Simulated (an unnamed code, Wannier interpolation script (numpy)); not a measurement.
## Strain and the Hall conductivities of BeCo

Aim: follow the Hall conductivities of BeCo as the cell is strained.

Main program and level: unnamed code; PBE, plane waves, spinors with spin–orbit coupling; Wannier interpolation.

Report form: the programs' logs are mostly left out.

**1. The starting structure**

The structure is cubic, space group Pm-3m (No. 221). The conventional cell has a = 2.606 Å, b = 2.606 Å, c = 2.606 Å, α = 90.00°, β = 90.00°, γ = 90.00°. Nearest to Be lie 8 Co at 2.26 Å. Co has 8 Be at 2.26 Å nearest. Farther neighbours are not listed.

Structure file:

```cif
data_structure
_symmetry_space_group_name_H-M 'P 1'
_symmetry_Int_Tables_number 1
_cell_length_a 2.6060
_cell_length_b 2.6060
_cell_length_c 2.6060
_cell_angle_alpha 90.000
_cell_angle_beta 90.000
_cell_angle_gamma 90.000
_cell_volume 17.70
loop_
_atom_site_label
_atom_site_type_symbol
_atom_site_fract_x
_atom_site_fract_y
_atom_site_fract_z
_atom_site_occupancy
Be1 Be 0.00000 0.00000 0.00000 1
Co2 Co 0.50000 0.50000 0.50000 1
```

The cell is taken from the Crystallography Open Database. 

**2. Self-consistent run, the unnamed code**

Without spin–orbit coupling the anomalous Hall conductivity of a collinear magnet vanishes, so the run uses two-component states. It also sets the energy scale for the windows of the Wannier step. With the coupling on, the direction of the moments lowers the symmetry and decides which components may be finite. A path through the zone is solved too, as a test for the model.

Starting order: parallel moments, majority spin along (0.00, 0.00, 1.00).

The input, input.yaml:

```yaml
crystal:
  lattice:
    - [2.606, 0.0, 0.0]
    - [0.0, 2.606, 0.0]
    - [0.0, 0.0, 2.606]
  atoms:
    - { symbol: Be, position: [0.0, 0.0, 0.0] }
    - { symbol: Co, position: [0.5, 0.5, 0.5], spin: 2.0, spin_axis: [0.0, 0.0, 1.0] }
kpoints:
  mp_grid: { grid: [8, 8, 8] }
  band_path:
    path:
      - [0.0, 0.0, 0.0]
      - [0.0, 0.5, 0.0]
      - [0.5, 0.5, 0.0]
      - [0.0, 0.0, 0.0]
      - [0.5, 0.5, 0.5]
      - [0.0, 0.5, 0.0]
    npoints: 15
scf:
  occupations: { method: fermi_dirac, width: 0.05 }
  n_extra_bands: 17
  max_iter: 120
hamiltonian:
  xc: pbe
  pseudopotentials: { kind: nc_fr }
magnetization:
  noncollinear: true
  spin_orbit: true
basis:
  ecutwfc: 1040.0
output:
  write_bands: true
  eigenvalues: true
checkpoint:
  write: ck
```

On the command line:

```console
> dft run input.yaml --threads 2 --pin off --max-ram 5120MiB --backend cpu --events-out ev --progress --plain --runs-dir out
```

It took 50 s on 2 threads of Arm Neoverse V1, shared host; peak memory 0.49 GiB; 100 s of CPU time.

This step gave:

```
Fermi energy  : 15.09 eV
magnetization : 0.4258 μB
```

The largest moment ends at 0.45 μB, far under the largest typed one.

The cutoff lies under the one recommended for these potentials, to save time; total energies need not be converged at it.

**3. The Wannier set**

Hall sums need up to millions of k-points, far too many to solve directly. Wannier functions carry the Hamiltonian from a coarse mesh to any point. States in the frozen window are kept exactly on the mesh, and the wide outer window gives the s and p orbitals states to project on.

Trial orbitals: Be 2s, Be 2p, Co 4s, Co 4p and Co 3d (26 spinor functions). The windows are counted from the Fermi energy of the run before: outer to 48.0 eV above it, frozen to 3.0 eV.

input.yaml, the sections that differ from step 2:

```yaml
kpoints:
  mp_grid: { grid: [8, 8, 8] }
checkpoint:
  read: ck
  post_process_only: true
output:
  wannier:
    kmesh: [5, 5, 5]
    projections:
      - { species: Be, l: s, shell: 2 }
      - { species: Be, l: p, shell: 2 }
      - { species: Co, l: s, shell: 4 }
      - { species: Co, l: p, shell: 4 }
      - { species: Co, l: d, shell: 3 }
    seedname: w
    disentanglement: { window: [5.32, 63.09], frozen_window: [5.32, 18.09] }
# crystal, scf, hamiltonian, magnetization, basis: as in step 2
```

Elapsed: 53 s, on 2 threads; peak memory 0.85 GiB; 1.7 min of CPU time.

The run warns that some states missed the solver's threshold; the test on the path below shows whether that reached the model.

The run wrote the overlaps, projections and energies for the next step.

**4. Interpolation on dense meshes**

Now the model is summed over the zone. Several meshes show the convergence; the finer ones use the symmetry of the state to skip equivalent points.

A script picks the subspace from the projections, lowers the spread by a short descent, and takes spin and orbital operators from the orthonormalised projections. Pairs of states closer than 0.02 eV are damped in the spin and orbital sums (the key broadening serves the optics alone). Meshes are rounded to multiples of the Wannier mesh, and the results are averaged over the point group, which imposes its zeros and equalities. The tops of the windows are set anew from the energies on the Wannier mesh. Vectors are given as (σ_yz, σ_zx, σ_xy). The axis is that of the majority spin, which the programs print as a positive magnetization (up less down electrons); the magnetic moment of electrons points against their spin, so papers that count along it give the other sign.

The input, berry.in:

```
seed = w
model = projections
fermi_energy = 15.08808
temperature = 200
threads = 2
electrons = 11
moments = -0.000 0.000 0.003  0.000 -0.000 0.446
meshes = 20 20 20  45 45 45  70 70 70
reduce_mesh = true
outer_window = 5.32 62.62
frozen_window = 5.32 18.09
subspace_iterations = 15
spread_steps = 150
start = atomic
broadening = 0.2
plane = -0.5 -0.5 -0.0  1 0 0  0 1 0
plane_points = 61
node_window = 0.2
node_mesh = 14
tight_binding_limit = true
bands_file = bands.tsv
path = 0 0 0  0 0.5 0  0.5 0.5 0  0 0 0  0.5 0.5 0.5  0 0.5 0
check_window = 1.5
```

On the command line:

```console
> python berry.py berry.in
```

Elapsed: 59 s, on 2 threads; peak memory 0.38 GiB.

Counting electrons on the dense mesh moves the Fermi energy by -23 meV from the typed one; the mesh and smearing of the self-consistent run and the miss of the model all enter. All sums of the script use the moved value.

The model follows the run's bands within 1.5 eV of the Fermi energy to 14 meV r.m.s. and 61 meV at worst, inside the 50 and 400 meV that were set as limits.

On the meshes from coarse to fine the Hall conductivity along the spin axis at 200 K reads 250, 231 and 273 S/cm. The last step changes it by about 15 %, so the sum is not converged.

On the meshes from coarse to fine the spin Hall component z:xy at 200 K reads 116, 150 and 131 (hbar/e) S/cm. The last step changes it by about 15 %, so the sum is not converged.

T = 200 K, mesh [70, 70, 70]. Anomalous Hall conductivity, xy against shift of the Fermi energy, zero at the neutral filling:

```csv
shift of the Fermi energy (eV),"anomalous Hall conductivity, xy (S/cm)"
-1.50,-445
-1.35,59.6
-1.20,639
-1.05,72.5
-0.95,-779
-0.80,-993
-0.65,-1320
-0.50,-819
-0.35,-165
-0.20,-39.6
-0.05,224
0.00,273
0.05,241
0.20,114
0.35,-23.6
0.50,-34.6
0.65,9.6
0.80,-38
0.95,97.5
1.05,54.9
1.20,28.2
1.35,7.4
1.50,-11.6
```

T = 200 K, mesh [70, 70, 70]. Spin Hall conductivity, z:xy against shift of the Fermi energy, zero at the neutral filling:

shift of the Fermi energy (eV), spin Hall conductivity, z:xy ((hbar/e) S/cm) and a bar from the least value:
```
    -1.50       -544 #######
    -1.40       -630 ####
    -1.30       -590 #####
    -1.20       -640 ####
    -1.10       -747 
    -1.00       -667 ###
    -0.90       -557 ######
    -0.80       -541 #######
    -0.65       -558 ######
    -0.55       -178 ###################
    -0.45        -47 ########################
    -0.35        -15 #########################
    -0.25        -86 ######################
    -0.15        -16 #########################
    -0.05        124 #############################
     0.00        131 ##############################
     0.05        142 ##############################
     0.15        123 #############################
     0.25         82 ############################
     0.35         93 ############################
     0.45         92 ############################
     0.55         74 ############################
     0.65         86 ############################
     0.80        106 #############################
     0.90        127 #############################
     1.00         68 ############################
     1.10         84 ############################
     1.20         48 ###########################
     1.30         61 ###########################
     1.40         46 ###########################
     1.50         58 ###########################
```

**5. The state with spin–orbit coupling, the unnamed code**

The cell is changed (volume strain -0.060, counted from the unstrained cell), and the chain is run anew.

Starting order: parallel moments, majority spin along (0.00, 0.00, 1.00).

The cell differs from the one that the last finished run ended in (a 2.606 → 2.553 Å, b 2.606 → 2.553 Å, c 2.606 → 2.553 Å).

input.yaml, the sections that differ from step 3:

```yaml
crystal:
  lattice:
    - [2.5528014, 0.0, 0.0]
    - [0.0, 2.5528014, 0.0]
    - [0.0, 0.0, 2.5528014]
  atoms:
    - { symbol: Be, position: [0.0, 0.0, 0.0] }
    - { symbol: Co, position: [0.5, 0.5, 0.5], spin: 2.0, spin_axis: [0.0, 0.0, 1.0] }
kpoints:
  mp_grid: { grid: [8, 8, 8] }
  band_path:
    path:
      - [0.0, 0.0, 0.0]
      - [0.0, 0.5, 0.0]
      - [0.5, 0.5, 0.0]
      - [0.0, 0.0, 0.0]
      - [0.5, 0.5, 0.5]
      - [0.0, 0.5, 0.0]
    npoints: 15
output:
  write_bands: true
  eigenvalues: true
checkpoint:
  write: ck
# scf, hamiltonian, magnetization, basis: as in step 3
```

On the command line:

```console
> dft run input.yaml --threads 2 --pin off --max-ram 5120MiB --backend cpu --events-out ev --progress --plain --runs-dir out
```

Run time: 43 s. Hardware: 2 threads; peak memory 0.47 GiB; 85 s of CPU time.

Read from the output:

```yaml
fermi_energy: 16.22 eV
magnetization: 0.3997 μB
```

The largest moment ends at 0.42 μB, far under the largest typed one.

**6. Overlaps and projections**

The Wannier step is made anew for this run.

Trial orbitals: Be 2s, Be 2p, Co 4s, Co 4p and Co 3d (26 spinor functions). The windows are counted from the Fermi energy of the run before: outer to 48.0 eV above it, frozen to 3.0 eV.

input.yaml, the sections that differ from step 5:

```yaml
kpoints:
  mp_grid: { grid: [8, 8, 8] }
checkpoint:
  read: ck
  post_process_only: true
output:
  wannier:
    kmesh: [5, 5, 5]
    projections:
      - { species: Be, l: s, shell: 2 }
      - { species: Be, l: p, shell: 2 }
      - { species: Co, l: s, shell: 4 }
      - { species: Co, l: p, shell: 4 }
      - { species: Co, l: d, shell: 3 }
    seedname: w
    disentanglement: { window: [6.14, 64.22], frozen_window: [6.14, 19.22] }
# crystal, scf, hamiltonian, magnetization, basis: as in step 5
```

Elapsed: 31 s, on 2 threads; peak memory 0.56 GiB.

The run warns that some states missed the solver's threshold; the test on the path below shows whether that reached the model.

The run wrote the overlaps, projections and energies for the next step.

**7. Sums over the zone**

The script again builds its own model from the overlaps and sums it.

The input, berry.in:

```
seed = w
model = projections
fermi_energy = 16.22226
temperature = 200
threads = 2
electrons = 11
moments = -0.000 0.000 0.014  0.000 -0.000 0.415
meshes = 20 20 20  45 45 45  70 70 70
reduce_mesh = true
outer_window = 6.14 61.04
frozen_window = 6.14 19.22
subspace_iterations = 15
spread_steps = 150
start = atomic
broadening = 0.1
plane = -0.0 -0.5 -0.5  0 1 0  0 0 1
plane_points = 61
node_window = 0.2
node_mesh = 14
tight_binding_limit = true
bands_file = bands.tsv
path = 0 0 0  0 0.5 0  0.5 0.5 0  0 0 0  0.5 0.5 0.5  0 0.5 0
check_window = 1.5
```

On the command line:

```console
> python berry.py berry.in
```

It took 57 s on 2 threads; peak memory 0.36 GiB; 98 s of CPU time.

The model follows the run's bands within 1.5 eV of the Fermi energy to 23 meV r.m.s. and 149 meV at worst, inside the 50 and 400 meV that were set as limits.

On the meshes from coarse to fine the Hall conductivity along the spin axis at 200 K reads 243, 256 and 237 S/cm. The last step changes it by about 8 %.

On the meshes from coarse to fine the spin Hall component z:xy at 200 K reads 107, 133 and 128 (hbar/e) S/cm. The last step changes it by about 4 %.

**8. The other members**

The remaining members follow the same steps, on meshes that follow the cell. Their meshes and the values on the three meshes of the zone sum are listed; a run whose values don't stand shows the reason.

| run | SCF mesh | Wannier mesh | finest sum | net moment (μB) | Hall value where the run is magnetic, else spin Hall, on the three meshes |
| --- | --- | --- | --- | --- | --- |
| axial strain +0.080 | 8×8×7 | 6×6×5 | 72×72×60 | 0.56 | 77, 81, 108 |
| volume strain +0.030 | 8×8×8 | 5×5×5 | 70×70×70 | 0.44 | 237, 282, 263 |
| volume strain -0.030 | 8×8×8 | 5×5×5 | 70×70×70 | 0.41 | 265, 224, 242 |

**9. The runs together**

| run | Hall conductivity along the spin axis (S/cm) | spin Hall conductivity ((hbar/e) S/cm) | miss along the path near the Fermi energy, r.m.s. (eV) | core-minutes |
| --- | --- | --- | --- | --- |
| unstrained | 273 | 131 | 0.0144 | 5.4 |
| volume strain -0.060 | 237 | 128 | 0.0226 | 4.4 |
| axial strain +0.080 | 108 | 79 | 0.00526 | 7.8 |
| volume strain +0.030 | 263 | 141 | 0.0150 | 5.5 |
| volume strain -0.030 | 242 | 135 | 0.0234 | 4.6 |

The runs together. Anomalous Hall conductivity against shift of the Fermi energy, zero at the neutral filling:

| shift of the Fermi energy (eV) | unstrained (S/cm) | volume strain -0.060 (S/cm) | axial strain +0.080 (S/cm) | volume strain +0.030 (S/cm) | volume strain -0.030 (S/cm) |
| --- | --- | --- | --- | --- | --- |
| -1.4 | -44.9 | 460 | -3.80 | -193 | 206 |
| -1.2 | 639 | 710 | 354 | 707 | 681 |
| -1.0 | -435 | -765 | 440 | -146 | -808 |
| -0.8 | -993 | -1194 | -23.7 | -881 | -1125 |
| -0.6 | -1215 | -801 | -660 | -1455 | -1003 |
| -0.4 | -333 | -326 | -204 | -357 | -354 |
| -0.2 | -39.6 | -62.7 | -420 | -18.7 | -43.3 |
| 0.0 | 273 | 237 | 108 | 263 | 242 |
| 0.2 | 114 | 165 | -76.8 | 129 | 133 |
| 0.4 | -33.4 | -53 | -86.8 | -20.3 | 20.5 |
| 0.6 | -25.8 | -17.8 | -99.7 | 2.90 | -1.30 |
| 0.8 | -38 | 6.9 | 12 | -34.3 | -16.3 |
| 1.0 | 58.1 | 76.5 | 17 | 49.7 | 74.8 |
| 1.2 | 28.2 | 35.1 | 57.7 | 33.3 | 39.1 |
| 1.4 | 9.80 | 13.0 | 50.6 | 9.10 | 12.6 |

**10. What came out**

* Hall conductivity along the spin axis, unstrained: 273 S/cm, in doubt
* Hall conductivity along the spin axis, volume strain -0.060: 237 S/cm
* Hall conductivity along the spin axis, axial strain +0.080: 108 S/cm, in doubt
* Hall conductivity along the spin axis, volume strain +0.030: 263 S/cm
* Hall conductivity along the spin axis, volume strain -0.030: 242 S/cm

The Hall conductivity along the spin axis spans 108 to 273, but some of these values are in doubt, so no trend is shown. Atoms moved with the cell and were not relaxed. In doubt for unstrained: the Hall value (not converged in the mesh) and the spin Hall value (not converged in the mesh; on the coarsest mesh the averaging over the point group removed a part that isn't small against it). In doubt for volume strain -0.060: the spin Hall value (on the coarsest mesh the averaging over the point group removed a part that isn't small against it). In doubt for axial strain +0.080: the Hall value (not converged in the mesh) and the spin Hall value (not converged in the mesh; on the coarsest mesh the averaging over the point group removed a part that isn't small against it). In doubt for volume strain +0.030: the spin Hall value (on the coarsest mesh the averaging over the point group removed a part that isn't small against it). In doubt for volume strain -0.030: the spin Hall value (not converged in the mesh; on the coarsest mesh the averaging over the point group removed a part that isn't small against it). The net moments of the self-consistent runs, an atom, are 0.21 μB (unstrained), 0.20 μB (volume strain -0.060), 0.28 μB (axial strain +0.080), 0.22 μB (volume strain +0.030) and 0.21 μB (volume strain -0.030). The last mesh step of the sums reaches 41 S/cm, and differences under that aren't resolved. The key l_leaves_out is set in some of the runs alone, so the orbital Hall values in their logs rest on different operators. Some of the Wannier steps also ran the program's own minimisation, which adds to their cost and isn't used in the sums. Axial strain changes the main axis by the stated share at fixed volume. Only the intrinsic part is computed; wherever there are carriers, scattering adds side-jump and skew parts of either sign. The moments ended far under the typed ones, so the state and its Hall response may hang strongly on the settings.

[Logs and program files are shortened in this print: banners, set-up blocks, solver, clock and traceback lines can be left out without a mark of their own.]

[Logs are printed without paths, hosts, clocks, repeated set-up lines and the standing remarks that a program may print on its own settings, such as how far it seeks lower states.]

[Hosts, paths, dates, database ids (printed as entryN), source tags and the programs' standing remarks are cut or masked in the printed files.]

[Where a cell is said to come from a database of computed structures, the database is the Materials Project.]

[Lattice constants of own cells that a recipe calls measured were typed without a cited source.]
